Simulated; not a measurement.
## H_O in SiO2 (P3_221): charge-transition levels and formation energies

Aim: at which Fermi levels does H_O in SiO2 (P3_221) change its charge? The model is a cell of 72 host atoms with 1 O taken out and 1 H put in.

Calculated with an electronic-structure code; place-levels on PBEsol runs: charge-transition levels and formation energies with image-charge correction and potential alignment at the atomic sites; PAW set soft_1.

Report form: the programs' logs are mostly left out.

## Step 1: Starting point

The cell holds 72 atoms: 24 Si, 47 O and 1 H. Cell: a = 9.896 Å, b = 9.896 Å, c = 10.882 Å, α = 90.0°, β = 90.0°, γ = 120.0°. It derives from SiO2 (space group P3_221). Nearest the centre at fractional (0.294, 0.427, 0.441): H5 at 0.00 Å, Si11 at 1.62 Å, Si21 at 1.62 Å, O17 at 2.63 Å, O7 at 2.64 Å, O25 at 2.64 Å, O27 at 2.65 Å, O4 at 2.67 Å.

The host's dielectric constants go in as inputs: (2.49, 2.49, 2.52) for the electrons alone, (4.63, 4.63, 4.85) with the ions, from a response run on this crystal (DFPT, PBEsol) at that run's own cell.

The cell's shortest repeat is 9.9 Å.

## Step 2: The runs of each charge state

Levels follow from differences of total energies between charge states, each relaxed by itself.

Each atom starts 0.05 Å or so off its site in a random direction. Forces are taken at one point at (¼, ¼, ¼). The cell holds 1 electron more than the neutral one, with a uniform background that keeps it neutral on the whole.

The sampling was tested on the host first: at the k-points planned (1x1x1 shifted 0.25 0.25 0.25) its energy lies 0.000 eV an atom from the dense-mesh value, under the bound of 0.02 eV set for this test; that bounds the host's error, not the defect's.

One state's input; the others differ in charge, spin, start and seed, and in occupations where the table says so.

qm1.relax/input.yaml reads:

```yaml
crystal:
  lattice:
    - [9.89647401, 0.0, 0.0]
    - [-4.94823701, 8.5705979, 0.0]
    - [0.0, 0.0, 10.88248217]
  atoms:
    - { symbol: Si, position: [0.0, 0.23513139, 0.16666667] }
    - { symbol: Si, position: [0.26486861, 0.26486861, 0.0] }
[... 1 atom line left out ...]
    - { symbol: O, position: [0.07267881, 0.36643258, 0.27399048] }
    - { symbol: H, position: [0.29375378, 0.42732119, 0.44065715] }
[... 1 atom line left out ...]
    - { symbol: O, position: [0.20624622, 0.13356742, 0.39267618] }
[... 2 atom lines left out ...]
    - { symbol: Si, position: [0.0, 0.23513139, 0.66666667] }
    - { symbol: Si, position: [0.26486861, 0.26486861, 0.5] }
[... 3 atom lines left out ...]
    - { symbol: O, position: [0.13356742, 0.20624622, 0.60732382] }
[... 1 atom line left out ...]
    - { symbol: O, position: [0.42732119, 0.29375378, 0.55934285] }
[... 3 atom lines left out ...]
    - { symbol: Si, position: [0.23513139, 0.5, 0.33333333] }
[... 3 atom lines left out ...]
    - { symbol: O, position: [0.20624622, 0.63356742, 0.39267618] }
[... 1 atom line left out ...]
    - { symbol: O, position: [0.36643258, 0.57267881, 0.22600952] }
[... 1 atom line left out ...]
    - { symbol: Si, position: [0.26486861, 0.76486861, 0.5] }
[... 5 atom lines left out ...]
    - { symbol: O, position: [0.42732119, 0.79375378, 0.55934285] }
    - { symbol: O, position: [0.36643258, 0.57267881, 0.72600952] }
[... 3 atom lines left out ...]
    - { symbol: O, position: [0.57267881, 0.36643258, 0.27399048] }
[... 12 atom lines left out ...]
    - { symbol: O, position: [0.92732119, 0.29375378, 0.55934285] }
[... 1 atom line left out ...]
    - { symbol: Si, position: [0.5, 0.73513139, 0.16666667] }
[... 5 atom lines left out ...]
    - { symbol: O, position: [0.70624622, 0.63356742, 0.39267618] }
[... 2 atom lines left out ...]
    - { symbol: Si, position: [0.5, 0.73513139, 0.66666667] }
[... 4 atom lines left out ...]
    - { symbol: O, position: [0.63356742, 0.70624622, 0.60732382] }
[... 2 atom lines left out ...]
    - { symbol: O, position: [0.86643258, 0.57267881, 0.72600952] }
  host:
    repeats: [2, 2, 2]
    atoms:
      - { symbol: Si, position: [0.0, 0.47026278, 0.33333333] }
      - { symbol: Si, position: [0.52973722, 0.52973722, 0.0] }
      # ... 7 more atoms of the perfect host
total_charge: -1
basis:
  ecutwfc: 420
  xc_grid: 2
hamiltonian:
  xc: pbesol
  pseudopotentials: { kind: paw, paw: { folder: soft_1 }, xc_functional: pbe }
kpoints:
  mp_grid: { grid: [1, 1, 1], shift: [0.25, 0.25, 0.25] }
scf:
  occupations: { method: fixed }
  max_iter: 60
output:
  forces: true
  charged_corrections:
    epsilon: [2.49, 2.49, 2.52]
    static_epsilon: [4.63, 4.63, 4.85]
    defect_position: [0.293754, 0.427321, 0.440657]
relax:
  f_tol: 0.02
  max_steps: 80
  random_displacement: { amplitude: 0.05, seed: 2069 }
checkpoint:
  write: "../qm1.relax.run"
  compress: false
  write_wavefunctions: true
  write_every: 100000
```

Launch:

```sh
> dft run input.yaml --threads 4 --pin off --max-ram 7536MiB --backend cpu --events-out ev --progress --plain --runs-dir out
```

Defect states can disperse in a cell of this size, so the energy is taken again at a 2×2×2 shifted mesh, on the relaxed structure.

The run of this state that the levels use, under PBEsol:

qm1.point/input.yaml reads:

```yaml
crystal:
  checkpoint: "../qm1.relax.run"
  host: checkpoint
total_charge: -1
basis:
  ecutwfc: 420
  xc_grid: 2
hamiltonian:
  xc: pbesol
  pseudopotentials: { kind: paw, paw: { folder: soft_1 }, xc_functional: pbe }
kpoints:
  mp_grid: { grid: [2, 2, 2], shift: [0.5, 0.5, 0.5] }
scf:
  occupations: { method: fermi_dirac, width: 0.01 }
  max_iter: 60
output:
  forces: true
  eigenvalues: true
  charged_corrections:
    epsilon: [2.49, 2.49, 2.52]
    static_epsilon: [4.63, 4.63, 4.85]
    defect_position: [0.293754, 0.427321, 0.440657]
  eigenstates: { localisation: true }
  populations: true
  band_densities: [{ bands: [v1, v1] }, { bands: [c1, c1] }]
  write_density: true
  write_potential: true
  volumetric_format: npy
checkpoint:
  read: "../qm1.relax.run"
  write: "../qm1.point.run"
  compress: false
  write_wavefunctions: false
  write_every: 100000
```

Relaxations under PBEsol at one point at (¼, ¼, ¼); times on 4 threads of Arm Neoverse V1, shared host:

```tsv
charge	moment (μB)	occupations	outcome	steps	largest displacement against the far atoms (Å)	time
−1	0	fixed	converged	28	1.59	4.6 min
0	1	fixed	converged	8	0.25	3 min
+1	0	fixed	converged	9	0.27	95 s
+2	1	fixed	not converged	1	-	2.9 min
+2	1	fermi-dirac	converged	10	0.26	6 min
```

Single points under PBEsol at a 2×2×2 shifted mesh; times on 4 threads of Arm Neoverse V1, shared host:

```tsv
charge	moment (μB)	occupations	outcome	time
−1	0	fermi-dirac	converged	75 s
0	1	fermi-dirac	converged	2.6 min
+1	0	fermi-dirac	converged	76 s
+2	1	fermi-dirac	converged	4 min
```

Distances (Å) from H5 to the nearest atoms after relaxation with PBEsol:

```tsv
charge	moment (μB)	1.	2.	3.	4.	5.	6.
−1	0	Si 1.54	O 2.32	O 2.34	O 2.61	O 2.62	O 2.68
0	1	Si 1.55	Si 1.97	O 2.51	O 2.60	O 2.62	O 2.84
+1	0	Si 1.65	Si 1.69	O 2.52	O 2.55	O 2.55	O 2.55
+2	1	Si 1.65	Si 1.69	O 2.52	O 2.54	O 2.55	O 2.55
```

## Step 3: Placing the levels, PBEsol

A charged cell interacts with its images and the background, and its potential has another zero than the host's. place-levels removes the first by a point-charge model, screened by the static dielectric constant since the ions have relaxed around the charge, and the second by comparing potentials at atoms far from the defect.

The host is a run of the defect-free crystal in the same cutoffs, grids and k-points, so that basis and sampling errors cancel in part in the differences. Its band edges come from a run of the primitive cell that searches the zone for them. The host is run in a cell of 18 atoms on a matching mesh. Chemical potentials are energies per atom of O (O2 molecule) and H (H2 molecule), run with the same functional and cutoff.

levels.point.yaml reads:

```yaml
host:
  run: host.point.run
  levels_from: { run: edges.point.run }
states: [qm1.point.run, q0_M1.point.run, qp1.point.run, qp2_M1.point.run]
geometry_from:
  qm1.point.run: qm1.relax.run
  q0_M1.point.run: q0_M1.relax.run
  qp1.point.run: qp1.relax.run
  qp2_M1.point.run: qp2_M1.relax_smeared.run
  host.point.run: host.relax.run
chemical_potentials:
  O:
    energy: -558.291301
    dataset: <sha256 of the dataset>
  H:
    energy: -15.609228
    dataset: "<sha256 of the dataset>"
epsilon: [2.49, 2.49, 2.52]
static_epsilon: [4.63, 4.63, 4.85]
vertical:
  - { from: qm1.point.run, to: qm1.point_neutral.run }
  - { from: qp1.point.run, to: qp1.point_neutral.run }
  - { from: qp2_M1.point.run, to: qp2_M1.point_neutral.run }
```

Launch:

```sh
> dft place-levels levels.point.yaml -- --threads 4 --pin off --max-ram 7536MiB
```

The job ended after 0.5 s (4 threads of Arm Neoverse V1, shared host).

Levels between the charges placed, in eV above the valence top:

```tsv
	gap (eV)	(+2/+1)	(+1/0)	(0/−1)
PBEsol	5.72	0.00	3.71	3.78
```

Corrections by state:

```tsv
charge	moment (μB)	image terms and alignment (eV)	band filling (eV)	ε used	over the lowest of its charge, as the program ranks them, band filling apart (eV)
+2	1.0	1.048	-0.781	principal values (4.63, 4.63, 4.85)	0.000
+1	0.0	0.329	-	principal values (4.63, 4.63, 4.85)	0.000
0	1.0	0.000	-	-	0.000
−1	0.0	0.445	-	principal values (4.63, 4.63, 4.85)	0.000
```

The charged structures listed were also run neutral, and place-levels reads from each pair, by the potential or the spins, how wide the charge is by which they differ; that can be the carrier of either run.

```tsv
charge	rms radius (Å)	spread where it is widest against the cell (Å)	wide from (Å)	reading
+2	4.1	2.18	1.48	wide
+1	2.2	1.44	1.48	narrow
−1	2.2	1.58	1.48	wide
```

The neutral runs of these pairs need not share the spin of the lowest neutral state, and very wide values only mean spread over the cell.

From the program's caveats on the states, each cut to its opening words:

- charge +2 (1 μB): it parts from the run at its places by a charge that spreads by about 2.2 Å along one vector (1.5 Å or more is wide), by its potential at epsilon [2.49, 2.49, [...]
- charge +2 (1 μB): a band-filling correction moves a carrier to the host's band edge, which changes its energy by -0.781 eV
- charge +2 (1 μB): its alignment with the host at atomic sites is doubtful: the mean over the far sites moves by +0.1171 eV from their farther parts to their nearer, more than [...]
- charge +2 (1 μB): its displacements don't fall off away from the defect: farther atoms stand 0.029 Å off the host's places
- charge +1: its displacements don't fall off away from the defect: farther atoms stand 0.028 Å off the host's places
- charge 0 (1 μB): its displacements don't fall off away from the defect: farther atoms stand 0.026 Å off the host's places
- charge 0 (1 μB): flagged: stability check not made
- charge −1: it parts from the run at its places by a charge that spreads by about 1.6 Å along one vector (1.5 Å or more is wide), by its potential at epsilon [2.49, 2.49, [...]
- charge −1: its displacements don't fall off away from the defect: farther atoms stand 0.071 Å off the host's places

Chemical potentials of the elements' reference phases, run alike. Formation energies (elemental references), with the Fermi level at the valence top and at the conduction bottom (gap 5.72 eV):

```tsv
charge	at valence top (eV)	at conduction bottom (eV)	correction included (eV)
+2	3.03	14.47	0.27
+1	3.03	8.75	0.33
0	6.74	6.74	0.00
−1	10.52	4.79	0.45
```

```csv
Fermi level (eV),lowest formation energy (eV)
0.00,3.03
0.52,3.55
1.04,4.07
1.56,4.59
2.08,5.11
2.60,5.63
3.12,6.15
3.64,6.67
4.16,6.35
4.68,5.83
5.20,5.31
5.72,4.79
```

## Step 4: Placing the levels, r2SCAN

r2SCAN on the same structure is run to see how far the result rests on the functional, though not on the errors that semilocal functionals share; the sampling changes too, to one point at (¼, ¼, ¼), so differences hold both changes.

qm1.r2scan/input.yaml reads:

```yaml
crystal:
  checkpoint: "../qm1.relax.run"
  host: checkpoint
total_charge: -1
basis:
  ecutwfc: 500
  xc_grid: 2
hamiltonian:
  xc: r2scan
  pseudopotentials: { kind: paw, paw: { folder: soft_1 } }
kpoints:
  mp_grid: { grid: [1, 1, 1], shift: [0.25, 0.25, 0.25] }
scf:
  occupations: { method: fermi_dirac, width: 0.01 }
  max_iter: 60
output:
  forces: true
  eigenvalues: true
  charged_corrections:
    epsilon: [2.49, 2.49, 2.52]
    static_epsilon: [4.63, 4.63, 4.85]
    defect_position: [0.293754, 0.427321, 0.440657]
checkpoint:
  write: "../qm1.r2scan.run"
  compress: false
  write_wavefunctions: false
  write_every: 100000
```

The job ended after 29 s (4 threads; peak memory 2 GiB).

levels.r2scan.yaml reads:

```yaml
host:
  run: host.r2scan.run
  levels_from: { run: edges.r2scan.run }
states: [qm1.r2scan.run, q0_M1.r2scan.run, qp1.r2scan.run, qp2_M1.r2scan.run]
geometry_from:
  qm1.r2scan.run: qm1.relax.run
  q0_M1.r2scan.run: q0_M1.relax.run
  qp1.r2scan.run: qp1.relax.run
  qp2_M1.r2scan.run: qp2_M1.relax_smeared.run
  host.r2scan.run: host.relax.run
chemical_potentials:
  O:
    energy: -565.989614
    dataset: <sha256 of the dataset>
  H:
    energy: -15.945394
    dataset: "<sha256 of the dataset>"
```

Launch:

```sh
> dft place-levels levels.r2scan.yaml -- --threads 4 --pin off --max-ram 7536MiB
```

Run time: 0.05 s. Hardware: 4 threads.

The program refused the input before any cycle.

The program's message: “Error: geometry_from (host.relax.run): name the neutral relaxation on whose last places the host stands, to 0.0002 Å”

## Step 5: A changed set-up

A choice is tested by changing it alone.

levels.try0.yaml is levels.point.yaml with these lines changed:

```diff
-epsilon: [2.49, 2.49, 2.52]
-static_epsilon: [4.63, 4.63, 4.85]
+epsilon: 500.0
+static_epsilon: 500.0
```

Launch:

```sh
> dft place-levels levels.try0.yaml -- --threads 4 --pin off --max-ram 7536MiB
```

Run time: 0.49 s. Hardware: 4 threads of Arm Neoverse V1, shared host.

The change: a very large dielectric constant, which removes the point-charge term and changes the alignment.

Levels in eV above the valence top; the changed ones are not the defect's:

```tsv
	gap (eV)	(+2/+1)	(+1/0)	(0/−1)
changed	5.72	0.09	4.00	3.49
as set up	5.72	0.00	3.71	3.78
```

The largest shift is 0.29 eV, band-filling terms included.

## Step 6: What came out

- gap of the host: 5.72 eV (PBEsol)
- level (plus 2/plus 1): 0.00 eV above the valence top (-0.78 eV above the valence top without the band-filling term)
- level (plus 1/0): 3.71 eV above the valence top
- level (0/minus 1): 3.78 eV above the valence top
- lowest of the charges placed, just above the valence top (0.02 eV): +1
- lowest of the charges placed, just below the conduction bottom (0.02 eV): −1
- lowest formation energy at mid-gap of the charges run, elemental references: 5.89 eV

**Reading.** Of the charges placed (−1, 0, +1 and +2), the lowest changes at 3.71 eV (+1/0) and 3.78 eV (0/−1) above the valence top, in a gap of 5.72 eV. Charges below −1 were not placed, so these runs say nothing of levels that involve them. States placed: +2 at 1 μB; +1 at 0 μB; 0 at 1 μB; −1 at 0 μB. Other spin states or structures, where not listed, weren't placed. The program finds carriers beyond a band edge of the host and adds a band-filling term at charge +2 (-0.78 eV); steps to such a charge show no bound level, and a defect level inside a band would be read the same way. At charge −1 the atom put in ends up to 1.6 Å from its starting place, so the name tells the start alone and the levels can join different sites. H is taken at its element; compounds, which aren't counted here, bound the chemical potentials and would shift these formation energies. The program doubts the alignment of potentials for at least one state, a sign that the cell is small. Keep in mind: PBEsol makes the gap too small and tends to spread out bound carriers; where a gas molecule sets a chemical potential or the host's formation energy, its binding is uncorrected.

[Logs are printed without paths, hosts, clocks, repeated set-up lines and the standing remarks that a program may print on its own settings, such as how far it seeks lower states.]

[Hosts, paths, dates, database ids (printed as entryN), source tags and the programs' standing remarks are cut or masked in the printed files.]

[Where a table of states has a column of steps, it counts the stored structures, which are thinned; the runs took as many ionic steps or more.]

[A defect's name tells the site on which it was built; relaxed atoms can leave that site.]

[For some hosts the program warned that the k-mesh of the response run may be too coarse for force constants and the static dielectric constant; such warnings are not shown here.]
